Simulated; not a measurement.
Consider EuCuBi, space group P6_3/mmc.

The structure is hexagonal, space group P6_3/mmc (No. 194). Conventional cell: a = 4.668 Å, b = 4.668 Å, c = 8.587 Å, α = 90.00°, β = 90.00°, γ = 120.00°. Nearest to Eu lie 6 Bi at 3.45 Å and 6 Cu at 3.45 Å. Nearest to Cu lie 3 Bi at 2.70 Å and 6 Eu at 3.45 Å. Bi has 3 Cu at 2.70 Å and 6 Eu at 3.45 Å nearest. Farther neighbours are not listed.

```
Eu Cu Bi
1.0
     4.66805    0.00000    0.00000
    -2.33403    4.04265    0.00000
     0.00000    0.00000    8.58726
Eu Cu Bi
2 2 2
Direct
  0.00000 0.00000 0.50000
  0.00000 0.00000 0.00000
  0.33333 0.66667 0.75000
  0.66667 0.33333 0.25000
  0.66667 0.33333 0.75000
  0.33333 0.66667 0.25000
```

Level of theory: PBEsol with U = 6 eV on Eu f; plane-wave spin-polarised DFT, collinear, default PAW files, self-consistent single point. Settings: cutoff 420 eV, 8×8×4 k-mesh, Fermi-Dirac occupations, smearing width 0.05 eV, search for lower states off, initial order ferro ++, supercell matrix ([1, 0, 0], [0, 1, 0], [0, 0, 1]), start orbitals atoms, starting moments 7 7 0 0 0 0 μB. The run is spin-polarised. Functional: PBEsol with U = 6 eV on Eu f. The cell is a computed entry of a database, at its computed volume; whether it is the phase that this substance takes at low temperature was not checked, so the results belong to this structure alone. The program's own search for lower states was off in the run that this rests on. The 4f shell is half filled, so it carries no orbital moment to first order.

Question: Predict the site moment.

By Hund's rule a half-filled 4f shell holds seven parallel spins, so Eu carries about 7 μB. The site moments add up to 13.81 μB, near the cell's 14.04 μB; the rest lies between the atoms. Symmetry leaves 3 kinds of site among the 6 atoms, and equivalent atoms carry values of equal size. Of the site moment by atom, the largest in size is 6.95 μB, on Eu1.

Site moment by atom:

```
atom  site moment (μB)
 Eu1              6.95
 Eu2              6.95
 Cu3             -0.02
 Cu4             -0.02
 Bi5             -0.03
 Bi6             -0.03
```

The run (SCF, PBEsol+U, spin-polarised, EuCuBi, 6 atoms, k-mesh 8×8×4, cutoff 420 eV) took 8.8 s on 8 threads of Arm Neoverse V2, shared host.

[Logs and program files are shortened in this print: banners, set-up blocks, solver, clock and traceback lines can be left out without a mark of their own.]

[Logs are printed without paths, hosts, clocks, repeated set-up lines and the standing remarks that a program may print on its own settings, such as how far it seeks lower states.]

[Hosts, paths, dates, database ids (printed as entryN), source tags and the programs' standing remarks are cut or masked in the printed files.]

[Where a cell is said to come from a database of computed structures, the database is the Materials Project.]
